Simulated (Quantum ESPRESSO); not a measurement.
**Ti K ELNES/XANES of LaTiO3 (Pm-3m) from DFT**

Aim: the near-edge shape at the Ti K edge of LaTiO3 (Pm-3m), and what the core hole does to it.

Method: X-ray absorption near-edge structure, plane-wave PAW PBEsol, one-electron final states by a Lanczos continued fraction, without spin-orbit coupling, in Quantum ESPRESSO 7.5.

Report form: the programs' logs are mostly left out.

## (1) Starting point

Symmetry: Pm-3m, No. 221, cubic system. Conventional cell: a = 3.920 Å, b = 3.920 Å, c = 3.920 Å, α = 90.00°, β = 90.00°, γ = 90.00°. La has 12 O at 2.77 Å nearest. Nearest to Ti lie 6 O at 1.96 Å. Nearest to O lie 2 Ti at 1.96 Å and 4 La at 2.77 Å. Farther neighbours and most contacts between anions are not listed.

## (2) Ground state of the crystal

The ground state comes first: it tells whether the system has a gap, which decides how the excited electron is treated.

File scf.in:

```
&control
   calculation='scf', prefix='x', pseudo_dir='../pp', outdir='tmp', tprnfor=.true.
/
&system
   ibrav=0, nat=5, ntyp=3, nbnd=21
   ecutwfc=75, ecutrho=560
   occupations='smearing', smearing='mv', degauss=0.015
/
&electrons
   conv_thr=5.0e-08, electron_maxstep=120
   mixing_beta=0.5
/
ATOMIC_SPECIES
La 1.0 La.pbesol-spfn-kjpaw.UPF
Ti3 1.0 Ti.pbesol-nx-kjpaw.UPF
O 1.0 O.pbesol-n-kjpaw.UPF
CELL_PARAMETERS angstrom
  3.92000000 0.00000000 0.00000000
  0.00000000 3.92000000 0.00000000
  0.00000000 0.00000000 3.92000000
ATOMIC_POSITIONS crystal
La   0.00000000 0.00000000 0.00000000
Ti3  0.50000000 0.50000000 0.50000000
O    0.50000000 0.00000000 0.50000000
O    0.00000000 0.50000000 0.50000000
O    0.50000000 0.50000000 0.00000000
K_POINTS automatic
7 7 7 0 0 0
```

File La.pbesol-spfn-kjpaw.ld1.in:

```
&input
   title='La', zed=57., rel=1, iswitch=3, dft='PBESOL',
   config='[Xe] 4f0.0 5d1.0 6s1.5 6p0.5'
/
&inputp
   file_pseudopw='La.pbesol-spfn-kjpaw.UPF', author='',
   lpaw=.true.,
   pseudotype=3,
   lloc=-1,
   rcloc=2.0,
   which_augfun='PSQ',
   rmatch_augfun_nc=.true.,
   nlcc=.true.,
   new_core_ps=.true.,
   rcore=1.1,
   tm=.true.,
   lgipaw_reconstruction=.true., use_paw_as_gipaw=.true.
/
8
5S  1  0  2.00  0.00  1.60  1.70  0.0
6S  2  0  1.50  0.00  1.60  1.70  0.0
5P  2  1  6.00  0.00  1.60  2.00  0.0
6P  3  1  0.50  0.00  1.60  2.00  0.0
5D  3  2  1.00  0.00  1.60  2.00  0.0
5D  3  2 -2.00  2.00  1.60  2.00  0.0
4F  4  3  0.00  0.00  1.00  1.50  0.0
4F  4  3 -2.00  0.20  1.00  1.50  0.0
```

File Ti.pbesol-nx-kjpaw.ld1.in:

```
&input
   title='Ti', zed=22., rel=1, iswitch=3, dft='PBESOL',
   config='[Ar] 4s2 4p0 3d2'
/
&inputp
   file_pseudopw='Ti.pbesol-nx-kjpaw.UPF', author='',
   lpaw=.true.,
   pseudotype=3,
   lloc=-1,
   rcloc=2.55,
   which_augfun='PSQ',
   rmatch_augfun_nc=.true.,
   nlcc=.true.,
   new_core_ps=.true.,
   rcore=1.3,
   tm=.true.,
   lgipaw_reconstruction=.true., use_paw_as_gipaw=.true.
/
6
4S  1  0  2.00  0.00  2.00  2.75  0.0
4S  1  0  0.00  3.00  2.00  2.75  0.0
4P  2  1  0.00  0.00  2.00  2.75  0.0
4P  2  1  0.00  3.00  2.00  2.75  0.0
3D  3  2  2.00  0.00  1.20  2.30  0.0
3D  3  2  0.00  0.30  1.20  2.30  0.0
```

File O.pbesol-n-kjpaw.ld1.in:

```
&input
   title='O', zed=8., rel=1, iswitch=3, dft='PBESOL',
   config='[He] 2s2 2p4'
/
&inputp
   file_pseudopw='O.pbesol-n-kjpaw.UPF', author='',
   lpaw=.true.,
   pseudotype=3,
   lloc=-1,
   rcloc=1.1,
   which_augfun='PSQ',
   rmatch_augfun_nc=.true.,
   nlcc=.true.,
   new_core_ps=.true.,
   rcore=0.7,
   tm=.true.,
   lgipaw_reconstruction=.true., use_paw_as_gipaw=.true.
/
4
2S  1  0  2.00  0.00  1.00  1.30  0.0
2S  1  0  0.00  1.00  1.00  1.30  0.0
2P  2  1  4.00  0.00  0.90  1.35  0.0
2P  2  1  0.00  0.05  0.90  1.35  0.0
```

The run is started by

```console
> OMP_NUM_THREADS=1 mpirun --oversubscribe --bind-to none -np 4 pw.x -nk 4 -in scf.in > scf.out
```

Elapsed: 38 s, on 4 MPI ranks of Arm Neoverse V2, shared host; peak memory 0.32 GiB; 2.5 min of CPU time.

Absorbing atoms carry a label of their own (element plus a letter or digit), as the spectrum program needs them as separate species.

The mesh shows no gap, so the system is treated as a metal and the core electron is put at the Fermi level (neutral cell).

## (3) Spectrum without a core hole, Ti atom 2

Without a hole the spectrum is the empty density of states of the right symmetry on the absorber, weighted by matrix elements. It needs only the small cell and serves as the baseline.

The absorber has 6 O at 1.96 Å (octahedral, site symmetry m-3m).

File xspectra.in:

```
&input_xspectra
   calculation='xanes_dipole', edge='K'
   prefix='x', outdir='tmp', xiabs=2, xe0=13.8287
   xonly_plot=.false., x_save_file='xanes.sav'
   xniter=3000, xcheck_conv=20, xerror=0.005
   xcoordcrys=.false., xepsilon(1)=1, xepsilon(2)=0, xepsilon(3)=0
/
&plot
   xnepoint=413, xemin=-10, xemax=45, terminator=.true., cut_occ_states=.true.
   xgamma=0.4
/
&pseudos
   filecore='../Ti.wfc'
/
&cut_occ
   cut_desmooth=0.1, cut_stepl=0.05, cut_stepu=0.05, cut_ierror=1e-5
/
6 6 6 0 0 0
```

The run is started by

```console
> OMP_NUM_THREADS=1 mpirun --oversubscribe --bind-to none -np 4 xspectra.x -nk 4 -in xspectra.in > xspectra.out
```

The job ended after 65 s (4 MPI ranks; peak memory 0.28 GiB).

The Ti K spectrum, Ti atom 2, no core hole (energy from the energy zero of the input (xe0, at the border of filled and empty states); intensity scaled to a mean of 1 over the first 20 eV; the points at xe0, where the cut of filled states can leave a spike, are interpolated):

| E (eV) | intensity |
| --- | --- |
| -2.0 | 0.02 |
| -1.5 | 0.02 |
| -1.0 | 0.03 |
| -0.5 | 0.03 |
| 0.0 | 0.04 |
| 0.5 | 0.06 |
| 1.0 | 0.08 |
| 1.5 | 0.10 |
| 2.0 | 0.12 |
| 2.5 | 0.17 |
| 3.0 | 0.26 |
| 3.5 | 0.32 |
| 4.0 | 0.31 |
| 4.5 | 0.28 |
| 5.0 | 0.27 |
| 5.5 | 0.25 |
| 6.0 | 0.16 |
| 6.5 | 0.13 |
| 7.0 | 0.13 |
| 7.5 | 0.14 |
| 8.0 | 0.17 |
| 8.5 | 0.22 |
| 9.0 | 0.23 |
| 9.5 | 0.26 |
| 10.0 | 0.32 |
| 10.5 | 0.54 |
| 11.0 | 1.05 |
| 11.5 | 1.48 |
| 12.0 | 1.79 |
| 12.5 | 2.35 |
| 13.0 | 2.42 |
| 13.5 | 2.39 |
| 14.0 | 2.29 |
| 14.5 | 2.28 |
| 15.0 | 1.97 |
| 15.5 | 1.78 |
| 16.0 | 2.01 |
| 16.5 | 1.97 |
| 17.0 | 2.02 |
| 17.5 | 2.36 |
| 18.0 | 1.65 |
| 18.5 | 1.26 |
| 19.0 | 1.39 |
| 19.5 | 2.06 |
| 20.0 | 2.44 |
| 20.5 | 2.19 |
| 21.0 | 1.76 |
| 21.5 | 1.94 |
| 22.0 | 2.70 |
| 22.5 | 2.30 |
| 23.0 | 2.33 |
| 23.5 | 1.70 |
| 24.0 | 1.75 |
| 24.5 | 2.41 |
| 25.0 | 2.42 |
| 25.5 | 1.92 |
| 26.0 | 2.06 |
| 26.5 | 2.30 |
| 27.0 | 2.32 |
| 27.5 | 2.13 |
| 28.0 | 1.94 |
| 28.5 | 2.06 |
| 29.0 | 2.02 |
| 29.5 | 2.35 |
| 30.0 | 2.75 |
| 30.5 | 2.22 |
| 31.0 | 1.66 |
| 31.5 | 2.07 |
| 32.0 | 2.61 |

Main maxima below 30 eV (height): 3.3 eV (0.32), 12.7 eV (2.52), 13.6 eV (2.44), 20.0 eV (2.46), 22.0 eV (2.71), 22.8 eV (2.44) and 24.7 eV (2.57). A K edge sees empty p states. The first eV above the zero hold little dipole weight, as the lowest empty bands are of d character; the main edge, of 4p character, rises through 0.6 near 11 eV above the zero.

## (4) Another broadening

The final state's lifetime shortens with energy, so measured features broaden above the edge; the saved Lanczos coefficients are redrawn with a width that grows.

File xspectra_plot.in:

```
&input_xspectra
   calculation='xanes_dipole', edge='K'
   prefix='x', outdir='tmp', xiabs=2, xe0=13.8287
   xonly_plot=.true., x_save_file='xanes.sav'
   xniter=3000, xcheck_conv=20, xerror=0.005
   xcoordcrys=.false., xepsilon(1)=1, xepsilon(2)=0, xepsilon(3)=0
/
&plot
   xnepoint=413, xemin=-10, xemax=45, terminator=.true., cut_occ_states=.true.
   gamma_mode='variable', gamma_energy(1)=4, gamma_energy(2)=25, gamma_value(1)=0.47, gamma_value(2)=4
/
&pseudos
   filecore='../Ti.wfc'
/
&cut_occ
   cut_desmooth=0.1, cut_stepl=0.05, cut_stepu=0.05, cut_ierror=1e-5
/
6 6 6 0 0 0
```

The run is started by

```console
> OMP_NUM_THREADS=1 xspectra.x -in xspectra_plot.in > xspectra_plot.out
```

Run time: 2.3 s. Hardware: 1 MPI rank; peak memory 0.05 GiB.

With a Lorentzian half width 0.47 eV up to 4 eV, rising linearly to 4 eV at 25 eV, the maxima are 3.5 eV (0.33), 14.3 eV (1.90) and 28.4 eV (2.01).

## (5) Reference energy of the supercell

The photon energy needs a difference of total energies, so the cell and mesh of the coming hole run are first run without a hole.

File scf.in:

```
&control
   calculation='scf', prefix='x', pseudo_dir='../pp', outdir='tmp', tprnfor=.true.
/
&system
   ibrav=0, nat=10, ntyp=3, nbnd=40
   ecutwfc=75, ecutrho=560
   occupations='smearing', smearing='mv', degauss=0.015
/
&electrons
   conv_thr=1.0e-07, electron_maxstep=120
   mixing_beta=0.5
/
ATOMIC_SPECIES
La 1.0 La.pbesol-spfn-kjpaw.UPF
Ti 1.0 Ti.pbesol-nx-kjpaw.UPF
O 1.0 O.pbesol-n-kjpaw.UPF
CELL_PARAMETERS angstrom
  3.92000000 0.00000000 3.92000000
  0.00000000 3.92000000 3.92000000
  -3.92000000 0.00000000 3.92000000
ATOMIC_POSITIONS crystal
La   0.00000000 0.00000000 0.00000000
La   0.50000000 0.00000000 0.50000000
Ti   0.25000000 0.50000000 0.75000000
Ti   0.75000000 0.50000000 0.25000000
O    0.50000000 0.00000000 0.00000000
O    0.00000000 0.00000000 0.50000000
O    0.00000000 0.50000000 0.00000000
O    0.50000000 0.50000000 0.50000000
O    0.00000000 0.50000000 0.50000000
O    0.50000000 0.50000000 0.00000000
K_POINTS automatic
7 7 7 0 0 0
```

The run is started by

```console
> OMP_NUM_THREADS=1 mpirun --oversubscribe --bind-to none -np 4 pw.x -nk 4 -in scf.in > scf.out
```

Elapsed: 2.4 min, on 4 MPI ranks; peak memory 0.61 GiB; 9.5 min of CPU time.

Reference energy: -520743.252 eV with the cores included.

## (6) The atom with a core hole

The frozen core must hold the hole, so the absorber gets a data set of its own.

File Ti.pbesol-nx-kjpaw-1sch.ld1.in:

```
&input
   title='Ti', zed=22., rel=1, iswitch=3, dft='PBESOL',
   config='1s1 2s2 2p6 3s2 3p6 4s2 4p0 3d3'
/
&inputp
   file_pseudopw='Ti.pbesol-nx-kjpaw-1sch.UPF', author='',
   lpaw=.true.,
   pseudotype=3,
   lloc=-1,
   rcloc=2.55,
   which_augfun='PSQ',
   rmatch_augfun_nc=.true.,
   nlcc=.true.,
   new_core_ps=.true.,
   rcore=1.3,
   tm=.true.,
   zval=5,
   lgipaw_reconstruction=.true., use_paw_as_gipaw=.true.
/
6
4S  1  0  2.00  0.00  2.00  2.75  0.0
4S  1  0  0.00  3.00  2.00  2.75  0.0
4P  2  1  0.00  0.00  2.00  2.75  0.0
4P  2  1  0.00  3.00  2.00  2.75  0.0
3D  3  2  3.00  0.00  1.20  2.30  0.0
3D  3  2  0.00  0.30  1.20  2.30  0.0
```

The run is started by

```console
> ld1.x < Ti.pbesol-nx-kjpaw-1sch.ld1.in > Ti.pbesol-nx-kjpaw-1sch.ld1.out
```

Run time: 0.71 s. Hardware: 1 MPI rank; peak memory 0.13 GiB.

Removing the core electron and adding it to the valence shell costs the free atom 4979.2 eV.

## (7) Supercell with XCH, Ti atom 2

The holes are 5.5 Å apart. The excited electron is kept in the cell, where it fills the lowest empty states and screens the hole.

Edit scf.in of step 5 so:

```diff
@@ -4,3 +4,3 @@
 &system
-   ibrav=0, nat=10, ntyp=3, nbnd=40
+   ibrav=0, nat=10, ntyp=4, nbnd=42
    ecutwfc=75, ecutrho=560
@@ -14,2 +14,3 @@
 La 1.0 La.pbesol-spfn-kjpaw.UPF
+Ti0 1.0 Ti.pbesol-nx-kjpaw-1sch.UPF
 Ti 1.0 Ti.pbesol-nx-kjpaw.UPF
@@ -23,3 +24,3 @@
 La   0.50000000 0.00000000 0.50000000
-Ti   0.25000000 0.50000000 0.75000000
+Ti0  0.25000000 0.50000000 0.75000000
 Ti   0.75000000 0.50000000 0.25000000
```

The run is started by

```console
> OMP_NUM_THREADS=1 mpirun --oversubscribe --bind-to none -np 4 pw.x -nk 4 -in scf.in > scf.out
```

The job ended after 4.4 min (4 MPI ranks; peak memory 0.62 GiB).

Energy with the hole: -515764.281 eV, cores included.

## (8) Spectrum with XCH, Ti atom 2

The Lanczos recursion gives the spectrum without computing empty bands; each polarisation needs a run of its own on the full k mesh. xe0 is set between filled and empty states, and states below it are cut, here at the Fermi level, which holds the excited electron. The file of filecore holds the core orbital, taken from the hole-free data set.

Edit xspectra.in of step 3 so:

```diff
@@ -2,3 +2,3 @@
    calculation='xanes_dipole', edge='K'
-   prefix='x', outdir='tmp', xiabs=2, xe0=13.8287
+   prefix='x', outdir='tmp', xiabs=2, xe0=13.663
    xonly_plot=.false., x_save_file='xanes.sav'
```

The run is started by

```console
> OMP_NUM_THREADS=1 mpirun --oversubscribe --bind-to none -np 4 xspectra.x -nk 4 -in xspectra.in > xspectra.out
```

It took 4.4 min on 4 MPI ranks; peak memory 0.52 GiB.

The Ti K spectrum, Ti atom 2, excited-electron core hole (neutral cell) (energy from the energy zero of the input (xe0, at the border of filled and empty states); intensity scaled to a mean of 1 over the first 20 eV; the points at xe0, where the cut of filled states can leave a spike, are interpolated):

```
E (eV)  intensity
  -2.0       0.02
  -1.5       0.02
  -1.0       0.02
  -0.5       0.03
   0.0       0.04
   0.5       0.05
   1.0       0.08
   1.5       0.10
   2.0       0.13
   2.5       0.18
   3.0       0.18
   3.5       0.20
   4.0       0.32
   4.5       0.39
   5.0       0.29
   5.5       0.17
   6.0       0.12
   6.5       0.11
   7.0       0.12
   7.5       0.14
   8.0       0.15
   8.5       0.19
   9.0       0.21
   9.5       0.28
  10.0       0.40
  10.5       0.52
  11.0       0.82
  11.5       1.40
  12.0       2.11
  12.5       2.39
  13.0       2.49
  13.5       2.39
  14.0       2.50
  14.5       2.36
  15.0       2.02
  15.5       1.81
  16.0       1.75
  16.5       1.80
  17.0       2.19
  17.5       2.39
  18.0       1.77
  18.5       1.57
  19.0       1.38
  19.5       1.65
  20.0       2.17
  20.5       2.43
  21.0       2.12
  21.5       2.10
  22.0       2.16
  22.5       1.97
  23.0       2.15
  23.5       2.13
  24.0       1.91
  24.5       2.42
  25.0       2.08
  25.5       1.82
  26.0       1.89
  26.5       2.14
  27.0       2.24
  27.5       2.15
  28.0       2.05
  28.5       1.83
  29.0       2.16
  29.5       2.32
  30.0       2.29
  30.5       1.95
  31.0       1.94
  31.5       1.98
  32.0       1.95
```

Main maxima below 30 eV (height): 4.4 eV (0.39), 13.0 eV (2.50), 14.0 eV (2.50), 17.4 eV (2.39), 20.4 eV (2.47), 24.6 eV (2.44) and 29.2 eV (2.38). 

The total-energy difference is 4978.97 eV. One term is added: -22.82 eV, since the hole is spin-paired here and a spin-polarised one costs that much less in the free atom (computed apart). The photon energy is then 4956.15 eV. The tabulated edge of the element is 4966 eV. The functional leaves an error in such absolute values: in the free atom PBEsol prices this hole 6.2 eV below PBE (computed apart), and PBE is itself good to a few eV.

## (9) Another broadening

Edit xspectra_plot.in of step 4 so:

```diff
@@ -2,3 +2,3 @@
    calculation='xanes_dipole', edge='K'
-   prefix='x', outdir='tmp', xiabs=2, xe0=13.8287
+   prefix='x', outdir='tmp', xiabs=2, xe0=13.663
    xonly_plot=.true., x_save_file='xanes.sav'
```

The run is started by

```console
> OMP_NUM_THREADS=1 xspectra.x -in xspectra_plot.in > xspectra_plot.out
```

Elapsed: 3 s, on 1 MPI rank; peak memory 0.05 GiB.

With a Lorentzian half width 0.47 eV up to 4 eV, rising linearly to 4 eV at 25 eV, the maxima are 4.4 eV (0.39), 14.0 eV (1.93) and 22.4 eV (1.94).

## (10) Reference energy of the cell

The cell changes for the next run, so it gets a reference energy of its own.

File scf.in:

```
&control
   calculation='scf', prefix='x', pseudo_dir='../pp', outdir='tmp', tprnfor=.true.
/
&system
   ibrav=0, nat=5, ntyp=3, nbnd=21
   ecutwfc=75, ecutrho=560
   occupations='smearing', smearing='mv', degauss=0.015
/
&electrons
   conv_thr=5.0e-08, electron_maxstep=120
   mixing_beta=0.5
/
ATOMIC_SPECIES
La 1.0 La.pbesol-spfn-kjpaw.UPF
Ti 1.0 Ti.pbesol-nx-kjpaw.UPF
O 1.0 O.pbesol-n-kjpaw.UPF
CELL_PARAMETERS angstrom
  3.92000000 0.00000000 0.00000000
  0.00000000 3.92000000 0.00000000
  0.00000000 0.00000000 3.92000000
ATOMIC_POSITIONS crystal
La   0.00000000 0.00000000 0.00000000
Ti   0.50000000 0.50000000 0.50000000
O    0.50000000 0.00000000 0.50000000
O    0.00000000 0.50000000 0.50000000
O    0.50000000 0.50000000 0.00000000
K_POINTS automatic
7 7 7 0 0 0
```

The run is started by

```console
> OMP_NUM_THREADS=1 mpirun --oversubscribe --bind-to none -np 4 pw.x -nk 4 -in scf.in > scf.out
```

The job ended after 37 s (4 MPI ranks; peak memory 0.32 GiB).

## (11) Cell with XCH, Ti atom 2

A smaller cell brings the holes closer; here they are 3.9 Å apart.

Changed against the first core-hole run: supercell atoms from 10 to 5.

Edit scf.in of step 10 so:

```diff
@@ -14,3 +14,3 @@
 La 1.0 La.pbesol-spfn-kjpaw.UPF
-Ti 1.0 Ti.pbesol-nx-kjpaw.UPF
+Ti0 1.0 Ti.pbesol-nx-kjpaw-1sch.UPF
 O 1.0 O.pbesol-n-kjpaw.UPF
@@ -22,3 +22,3 @@
 La   0.00000000 0.00000000 0.00000000
-Ti   0.50000000 0.50000000 0.50000000
+Ti0  0.50000000 0.50000000 0.50000000
 O    0.50000000 0.00000000 0.50000000
```

Run time: 43 s. Hardware: 4 MPI ranks; peak memory 0.32 GiB; 2.9 min of CPU time.

## (12) Spectrum with XCH, Ti atom 2

Changed against the first core-hole run: supercell atoms from 10 to 5.

Edit xspectra.in of step 8 so:

```diff
@@ -2,3 +2,3 @@
    calculation='xanes_dipole', edge='K'
-   prefix='x', outdir='tmp', xiabs=2, xe0=13.663
+   prefix='x', outdir='tmp', xiabs=2, xe0=13.5397
    xonly_plot=.false., x_save_file='xanes.sav'
```

The run is started by

```console
> OMP_NUM_THREADS=1 mpirun --oversubscribe --bind-to none -np 4 xspectra.x -nk 4 -in xspectra.in > xspectra.out
```

The job ended after 62 s (4 MPI ranks; peak memory 0.28 GiB).

These settings depart from the first run's and aren't meant as converged.

Against the first run the r.m.s. difference is 10 %. The highest intensity below 24 eV goes from 13.0 eV (2.50) to 13.5 eV (2.67).

```
E (eV)  first run  this run
  -2.0       0.02      0.02
  -0.5       0.03      0.03
   1.0       0.08      0.10
   2.5       0.18      0.30
   4.0       0.32      0.26
   5.5       0.17      0.08
   7.0       0.12      0.11
   8.5       0.19      0.20
  10.0       0.40      0.33
  11.5       1.40      1.54
  13.0       2.49      2.51
  14.5       2.36      2.46
  16.0       1.75      1.99
  17.5       2.39      2.46
  19.0       1.38      1.54
  20.5       2.43      2.17
  22.0       2.16      2.32
  23.5       2.13      1.59
  25.0       2.08      1.74
  26.5       2.14      2.33
  28.0       2.05      1.96
  29.5       2.32      2.04
  31.0       1.94      1.51
```

## (13) What the core hole does

Both curves are counted from their own zero, so only the shift of weight within the empty states shows.

```csv
E (eV),no hole,XCH
-2.0,0.02,0.02
-1.0,0.03,0.02
0.0,0.04,0.04
1.0,0.08,0.08
2.0,0.12,0.13
3.0,0.26,0.18
4.0,0.31,0.32
5.0,0.27,0.29
6.0,0.16,0.12
7.0,0.13,0.12
8.0,0.17,0.15
9.0,0.23,0.21
10.0,0.32,0.40
11.0,1.05,0.82
12.0,1.79,2.11
13.0,2.42,2.49
14.0,2.29,2.50
15.0,1.97,2.02
16.0,2.01,1.75
17.0,2.02,2.19
18.0,1.65,1.77
19.0,1.39,1.38
20.0,2.44,2.17
21.0,1.76,2.12
22.0,2.70,2.16
23.0,2.33,2.15
24.0,1.75,1.91
25.0,2.42,2.08
26.0,2.06,1.89
27.0,2.32,2.24
28.0,1.94,2.05
29.0,2.02,2.16
30.0,2.75,2.29
31.0,1.66,1.94
32.0,2.61,1.95
```

With each curve scaled to its own mean, the area from −2 to 6 eV with the hole is 1.1 against 1.2, and the centre of weight from −1 to 20 eV moves by +0.0 eV (first and strongest maxima below 20 eV: 3.3 eV (0.32), 12.7 eV (2.52), 13.6 eV (2.44) and 17.5 eV (2.36) without the hole, 4.4 eV (0.39), 13.0 eV (2.50), 14.0 eV (2.50) and 17.4 eV (2.39) with it), a small effect on these measures.

## (14) Runs not followed above

These runs aren't followed: redraws of a spectrum that repeat one shown, runs with a planted fault or a state judged unsound, or a program's part that gave no sound spectrum.

| program | step | status | elapsed |
| --- | --- | --- | --- |
| Quantum ESPRESSO | spectrum with XCH, other settings | converged | 2.5 min |

## (15) Outcome

```yaml
absorber_and_edge: Ti K, atom 2 of the ground-state input (counted from 1)
surroundings: 6 O at 1.96 Å (octahedral, site symmetry m-3m)
highest_intensity_below_24_ev: 13.0 eV above the zero, height 2.50
photon_energy_of_the_zero_with_the_added_terms: 4956.2 eV (raw 4979.0 eV; PBEsol puts this hole about 6 eV below PBE, itself good to a few eV)
```

In words: The Ti K edge of atom 2, with 6 O at 1.96 Å (octahedral, site symmetry m-3m), has its highest intensity of the first 24 eV at 13.0 eV above the zero, near 4969 eV in photon energy (PBEsol puts this hole about 6 eV below PBE, itself good to a few eV), 2.5 times the mean level of the first 20 eV (Lorentzian half width 0.4 eV). With each curve scaled to its own mean, the area from −2 to 6 eV with the hole is 1.1 against 1.2, and the centre of weight from −1 to 20 eV moves by +0.0 eV (first and strongest maxima below 20 eV: 3.3 eV (0.32), 12.7 eV (2.52), 13.6 eV (2.44) and 17.5 eV (2.36) without the hole, 4.4 eV (0.39), 13.0 eV (2.50), 14.0 eV (2.50) and 17.4 eV (2.39) with it), a small effect on these measures. A cell with holes 3.9 Å apart changes the curve by 10 % r.m.s. (10 % after the best shift). The strongest dipole feature below the main edge lies at 4.4 eV (height 0.39); the site has an inversion centre, so it comes from p states mixed with the neighbours' empty states, not from local p–d mixing. The primitive cell holds an odd number of electrons, so a spin-paired run has to come out metallic; that is right for a metal, but some such compounds are magnetic or distorted insulators. Quadrupole 1s→3d transitions, which feed the pre-edge, are not in the dipole spectrum. The holes are only 5.5 Å apart, so the shape is probably not converged with cell size; no larger cell was run here. Lifetime broadening is put in by hand, and intensities beyond about 20 eV depend on it and on the partial waves. The structure is a published determination, not relaxed.

[Logs are printed without paths, hosts, clocks, repeated set-up lines and the standing remarks that a program may print on its own settings, such as how far it seeks lower states.]

[Hosts, paths, dates, database ids (printed as entryN), source tags and the programs' standing remarks are cut or masked in the printed files.]

[Lists of maxima count a maximum above −3 eV only where it reaches 4 % of the highest in the window and stands out from its surroundings by 2 % of it (1.5 % where it reaches 55 %); shoulders and weaker maxima are passed over, and of the rest the first, up to two pre-edge ones and the few strongest are named.]
